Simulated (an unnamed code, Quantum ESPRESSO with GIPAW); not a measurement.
# SeOF2: reducing one 19F shielding tensor by hand

A GIPAW calculation (PBEsol, plane-wave PAW, Quantum ESPRESSO with GIPAW in a patched development version; no macroscopic shape term) gives this shielding tensor, in ppm and Cartesian axes, for one F site of SeOF2 (atom 5; bound to Se; site symmetry 1):

```
    -10.96       43.82      142.06
     39.18       90.98       79.24
    136.10       60.95      133.10
```

The cell is the Pca2_1 form of a database entry, atoms relaxed, static and at 0 K.

**Task.** Find the isotropic shielding, the principal values, span and skew, and the reduced anisotropy and asymmetry.

1. The isotropic value is a third of the trace: (-10.96 + 90.98 + 133.10) / 3 = 71.0 ppm.

2. Line positions depend to first order on the symmetric part alone, (σ + σᵀ)/2. The antisymmetric part, at most 9.1 ppm here, drops out. Less the isotropic value, the symmetric part is

```
    -82.00       41.50      139.08
     41.50       19.94       70.10
    139.08       70.10       62.06
```

3. For this traceless matrix D, let p = tr(D²)/6 = 10488 and q = det(D)/2 = 308991. With φ = arccos(q / p^(3/2)) / 3 = 24.43°, the eigenvalues are 2√p cos(φ + 120°·m): 186.5, -19.9 and -166.6. So σ11 = -95.6, σ22 = 51.1 and σ33 = 257.5 ppm.

4. Span Ω = σ33 − σ11 = 353.1 ppm. Skew κ = 3(σ_iso − σ22)/Ω = 0.17.

5. In the Haeberlen order, zz is the value farthest from σ_iso (257.5), yy the nearest (51.1). The reduced anisotropy is σ_zz − σ_iso = 186.5 ppm and η = (σ_yy − σ_xx)/(σ_zz − σ_iso) = 0.79.

6. From the shielding alone, a static powder pattern of a rigid site is 353.1 ppm wide, with its peak 206.4 ppm from the most shielded edge; dipolar couplings among these abundant spins would blur it.

Measured cost of this study's runs, whether or not they are used above (PBEsol, SeOF2, 16 atoms, k-mesh 3×2×3, cutoff 65 Ry), all on 4 MPI ranks of Arm Neoverse V1, shared host:

| program | run | wall time |
| --- | --- | --- |
| Quantum ESPRESSO's pw.x | SCF | 2.5 min |
| Quantum ESPRESSO's gipaw.x | NMR shieldings | 45 min |

Each time is that of one step. Some steps read the files of earlier runs, which need not all be listed here.

[Banner, clock, file and message-heading lines were taken out of the pw.x and gipaw.x logs.]

[Logs are printed without paths, hosts, clocks, repeated set-up lines and the standing remarks that a program may print on its own settings, such as how far it seeks lower states.]

[Hosts, paths, dates, database ids (printed as entryN), source tags and the programs' standing remarks are cut or masked in the printed files.]

[This study's Quantum ESPRESSO runs used a patched development version (8.0dev).]
